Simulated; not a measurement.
# How fast states decay through LiCl, part 2 of 2

How good a tunnel barrier is LiCl, and along which direction does it leak most?

PBE DFT, plane waves, PAW files (the session's first sound run).

So far. Step 3 (Complex bands, plane (100), k-mesh 7×4×7): At the listed wavevectors the last open channel is at -0.20 eV and the next at +6.00 eV on the grid. At +3.00 eV, the grid energy nearest the filling level (the middle of the gap on the SCF mesh), the slowest state at the listed wavevectors decays with κ = 0.440 Å⁻¹, its amplitude falling by e over 2.3 Å. Through 1 nm of this crystal that state's transmission falls by exp(−2 × 0.440 Å⁻¹ × 10 Å) = 1.5e-4.

## (5) Complex bands, plane (001), k-mesh 7×7×4

Level of this step: PBE DFT, plane waves, PAW files; complex bands by layer matching along the plane's normal.

The same for the (001) plane, at (0, 0) and (0.5, 0), to see how the decay depends on direction.

input.yaml reads:

```yaml
crystal:
  lattice:
    - [3.9248822083, 0.0, 0.0]
    - [1.9624411042, 3.3990476993, 0.0]
    - [0.0, 0.0, 6.357161]
  atoms:
    - { symbol: Li, position: [0.3333333333, 0.3333333333, 0.876017] }
    - { symbol: Li, position: [0.6666666667, 0.6666666667, 0.376017] }
    - { symbol: Cl, position: [0.3333333333, 0.3333333333, 0.498984] }
    - { symbol: Cl, position: [0.6666666667, 0.6666666667, 0.998984] }
kpoints:
  mp_grid: { grid: [7, 7, 4] }
scf:
  occupations: { method: fixed }
hamiltonian:
  xc: pbe
output:
  eigenvalues: true
  transmission:
    leads: [[0, 0]]
    kpoints: [[0.0, 0.0], [0.5, 0.0]]
    e_range: [-1.0, 6.94]
    de: 0.16
```

Launch:

```
$ dft run input.yaml --threads 2 --pin off --max-ram 4096MiB --backend cpu --events-out ev --progress --plain --runs-dir out
```

Numbers of over 12 decimals in the logs are rounded to 6 here.

The log of the run:

```text
[...]
Crystal: 4 atoms, lattice volume = 84.810 Å³
Basis set: ecut = 420 eV, 1701 PW (Γ)
Bands: 14, of which v1, the nominal top of the filled ones, is band 10 counted from 1 (9 counted from 0)
Symmetry: 12 space group operations
[...]
k-points: 24 of 196 (time reversal used)
[...]
SCF iter   1: F=—  HF=-2575.770484 eV  |F-HF|=—  |Δ(HF+E_count)|=         —  Δρ=3.12e-4  dr2=4.86e-5  ethr=1.77e-3  ⟨swp⟩=4.5  Hψ=1636  notcnv=0  defer=45
[...]
SCF iter   6: F=-2575.769986 eV  HF=-2575.769986 eV  |F-HF|=3.54e-8  |Δ(HF+E_count)|=   1.33e-7  Δρ=7.14e-6  dr2=4.79e-8  ethr=5.00e-10  ⟨swp⟩=5.4  Hψ=1687  notcnv=0
SCF 1 converged in 6 iterations: F = -2575.769986 eV  dr2 = 4.79e-8
[...]
transmission: 8 of 16 steps passed
transmission: 16 of 16 steps passed
SCF converged after 6 iterations
Free energy (F): -2575.769986 eV
[...]
Internal energy: -2575.769986 eV  (E = F + TS)
E sigma→0 (E₀):  -2575.769986 eV
Fermi energy:    -0.448620 eV
[...]
--- Band table (eV; the first three rows and the last of 24) ---
  k-point 0: bands = [... 6 lower, -0.7679, -0.4673, -0.4673, -0.4486, 5.4867, 7.7068, 9.5109, 9.5109]
  k-point 1: bands = [... 6 lower, -0.7254, -0.7254, -0.5129, -0.5129, 5.8978, 7.4811, 9.5265, 9.5265]
  k-point 2: bands = [... 6 lower, -0.6206, -0.6206, -0.6206, -0.6206, 6.7735, 6.7735, 9.6949, 9.6949]
  k-point 23: bands = [... 6 lower, -1.6038, -1.6038, -0.8510, -0.8510, 7.8540, 7.8540, 8.8015, 8.8015]
--- Transmission ---
  basis      : 121 plane waves across, 8 finite elements along
  points     : 2, as listed
[...]
crystal 0  : Li2Cl2, at the sites [0, 0], period 6.3572 Å: whole cells are its period
[...]
channels       : 0.000000e0 a spin
[...]
slowest decay  : 0.4390 /Å at (0.0000, 0.0000)
```

It took 13 s on 2 threads of AMD EPYC 7R43, shared host; peak memory 0.42 GiB; 20 s of CPU time.

This step gave:

| Item | Value |
| --- | --- |
| decay constant at the filling level, zone centre | 0.4390 Å⁻¹ |
| decay constant at the filling level, slowest listed point | 0.439 Å⁻¹ |

K parallel (0, 0); values up to 1.5 1/Å, a degenerate pair printed once or twice; energies at which all values exceed this have no row. Table of Im kz of the slowest decaying states by energy, zero at the highest filled level on the SCF mesh:

```csv
energy (eV),decay 1 (Å⁻¹),decay 2 (Å⁻¹),decay 3 (Å⁻¹),decay 4 (Å⁻¹)
-1.000,0.788,-,-,-
-0.520,0.483,-,-,-
-0.040,-,-,-,-
0.440,0.246,0.631,1.47,-
0.920,0.332,0.801,1.41,1.48
1.560,0.396,0.934,1.33,1.44
2.040,0.423,1.02,1.25,1.40
2.520,0.436,1.12,1.36,-
3.000,0.439,1.11,1.33,-
3.480,0.431,1.09,1.29,-
3.960,0.412,1.07,1.25,-
4.440,0.380,1.04,1.20,-
4.920,0.331,1.01,1.16,-
5.560,0.216,0.962,1.10,-
6.040,0.923,1.05,-,-
6.520,0.880,1.00,-,-
```

K parallel (0.5, 0); values up to 1.5 1/Å, a degenerate pair printed once or twice; energies at which all values exceed this have no row. The Im kz of the slowest decaying states by energy, zero at the highest filled level on the SCF mesh:

| energy (eV) | decay 1 (Å⁻¹) | decay 2 (Å⁻¹) | decay 3 (Å⁻¹) | decay 4 (Å⁻¹) |
| --- | --- | --- | --- | --- |
| -1.00 | 0.218 | 0.368 | - | - |
| -0.68 | 0.187 | - | - | - |
| -0.20 | 0.238 | 0.286 | - | - |
| -0.04 | 0.344 | 0.375 | - | - |
| 0.12 | 0.387 | 0.459 | - | - |
| 0.60 | 0.469 | 0.603 | - | - |
| 0.92 | 0.504 | 0.659 | - | - |
| 1.40 | 0.538 | 0.715 | - | - |
| 1.72 | 0.552 | 0.740 | - | - |
| 2.20 | 0.565 | 0.765 | - | - |
| 2.52 | 0.568 | 0.776 | - | - |
| 2.84 | 0.568 | 0.783 | - | - |
| 3.32 | 0.561 | 0.787 | 1.50 | - |
| 3.64 | 0.553 | 0.786 | 1.45 | - |
| 4.12 | 0.536 | 0.781 | 1.36 | - |
| 4.44 | 0.521 | 0.774 | 1.30 | - |
| 4.92 | 0.493 | 0.760 | 1.21 | - |
| 5.24 | 0.470 | 0.748 | 1.15 | - |
| 5.72 | 0.427 | 0.727 | 1.06 | - |
| 6.04 | 0.391 | 0.711 | 0.994 | 1.49 |
| 6.52 | 0.322 | 0.682 | 0.892 | 1.47 |
| 6.84 | 0.256 | 0.660 | 0.819 | 1.45 |

At the listed wavevectors the last open channel is at -0.04 eV and the next at +6.04 eV on the grid. At +3.00 eV, the grid energy nearest the filling level (the middle of the gap on the SCF mesh), the slowest state at the listed wavevectors decays with κ = 0.439 Å⁻¹, its amplitude falling by e over 2.3 Å; the first such run, plane (100), gave 0.440 Å⁻¹.

## (6) A repeat with changed settings

This step: PBE DFT, plane waves, PAW files; complex bands by layer matching along the plane's normal; changed: output.transmission.leads = [[0, 7]], scf.max_iter = 80.

This run repeats an earlier one, its twin (the complex run, plane (100)), with two settings changed (output.transmission.leads, scf.max_iter; files written aside). The setting was drawn as a possible misstep, on purpose. Where the input is shown as a difference, that is against the step before, not the twin.

input.yaml reads:

```yaml
crystal:
  lattice:
    - [3.9248822083, 0.0, 0.0]
    - [0.0, 6.357161, 0.0]
    - [-1.9624411042, 0.0, 3.3990476993]
  atoms:
    - { symbol: Li, position: [0.3333333333, 0.123983, 0.6666666667] }
    - { symbol: Li, position: [0.6666666667, 0.623983, 0.3333333333] }
    - { symbol: Cl, position: [0.3333333333, 0.501016, 0.6666666667] }
    - { symbol: Cl, position: [0.6666666667, 0.001016, 0.3333333333] }
kpoints:
  mp_grid: { grid: [7, 4, 7] }
scf:
  occupations: { method: fixed }
  max_iter: 80
hamiltonian:
  xc: pbe
output:
  eigenvalues: true
  transmission:
    leads: [[0, 7]]
    kpoints: [[0.0, 0.0], [0.5, 0.0]]
    e_range: [-1.0, 6.94]
    de: 0.2
```

The log of the run:

```text
Error: inconsistent input (output.transmission.leads, crystal): the lead [0, 7] names a site that the cell does not have: it has 4, counted from 0.
List the leads and leave barriers out. Name each by two sites of one ion a step apart, counted from 0. A search, which can't tell a lead from a barrier or a film with its gap, finds:
  [1, 1]  Li2Cl2, period 3.3990 Å from a height of 2.83 Å
```

Elapsed: 0.14 s, on 2 threads; peak memory 0.1 GiB.

The program refused the input before any cycle.

The program's message: “Error: inconsistent input (output.transmission.leads, crystal): the lead [0, 7] names a site that the cell does not have: it has 4, counted from 0.”

The change that led to it: output.transmission.leads = [[0, 7]].

## (7) A repeat with changed settings

This step: PBE DFT, plane waves, PAW files; complex bands by layer matching along the plane's normal; changed: magnetization = {"spin_polarized": true, "initial_magnetization": 15}, scf.max_iter = 80.

This run repeats an earlier one, its twin (the complex run, plane (100)), with three settings changed (scf.max_iter, magnetization.spin_polarized, magnetization.initial_magnetization; files written aside). The setting was drawn as a possible misstep, on purpose. Where the input is shown as a difference, that is against the step before, not the twin.

input.yaml, as its differences from that of step 6:

```diff
@@ -20,3 +20,3 @@
   transmission:
-    leads: [[0, 7]]
+    leads: [[0, 0]]
     kpoints: [[0.0, 0.0], [0.5, 0.0]]
@@ -24 +24,4 @@
     de: 0.2
+magnetization:
+  spin_polarized: true
+  initial_magnetization: 15
```

The log of the run:

```text
Error: inconsistent input (scf.occupations.method, magnetization): a σ = 0 step fill (method: fixed, or a smearing width below the step floor) with no hard lock on the total moment puts the same N_el/2 bands in each spin channel, which gives a total moment of zero, but the starting moments sum to +15.0000 μB; make the starting moments (crystal.atoms[].spin / magnetization.per_species / magnetization.initial_magnetization) sum to zero, or set magnetization.spin_locking.lock_magnetization: hard with an even integer magnetization.initial_magnetization, or use a smearing method with a finite width, such as fermi_dirac
```

The job ended after 0.1 s (2 threads; peak memory 0.07 GiB).

The program refused the input before any cycle.

The program's message: “Error: inconsistent input (scf.occupations.method, magnetization): a σ = 0 step fill (method: fixed, or a smearing width below the step floor) with no hard lock on the total moment puts the same N_el/ …”

The change that led to it: magnetization.

## (8) Outcome

```json
{
  "band gap": "5.94 eV",
  "least decay constant at mid-gap, normal to (100)": "0.440 Å⁻¹",
  "least decay constant at mid-gap, normal to (001)": "0.439 Å⁻¹",
  "least decay constant on a mesh, normal to (100)": "0.441 Å⁻¹"
}
```

**Reading.** With PBE, the slowest decay at the wavevectors tried is κ = 0.439 Å⁻¹, normal to (001). Through such a film the transmission near mid-gap falls as exp(−2κd), a factor of ten every 2.6 Å. The directions tried decay at nearly the same rate. A free electron under a barrier of half the gap would need a mass of 0.25 mₑ to decay at this rate. A semilocal functional narrows gaps, so real decay constants are likely larger.

[Logs are printed without paths, hosts, clocks, repeated set-up lines and the standing remarks that a program may print on its own settings, such as how far it seeks lower states.]

[Hosts, paths, dates, database ids (printed as entryN), source tags and the programs' standing remarks are cut or masked in the printed files.]
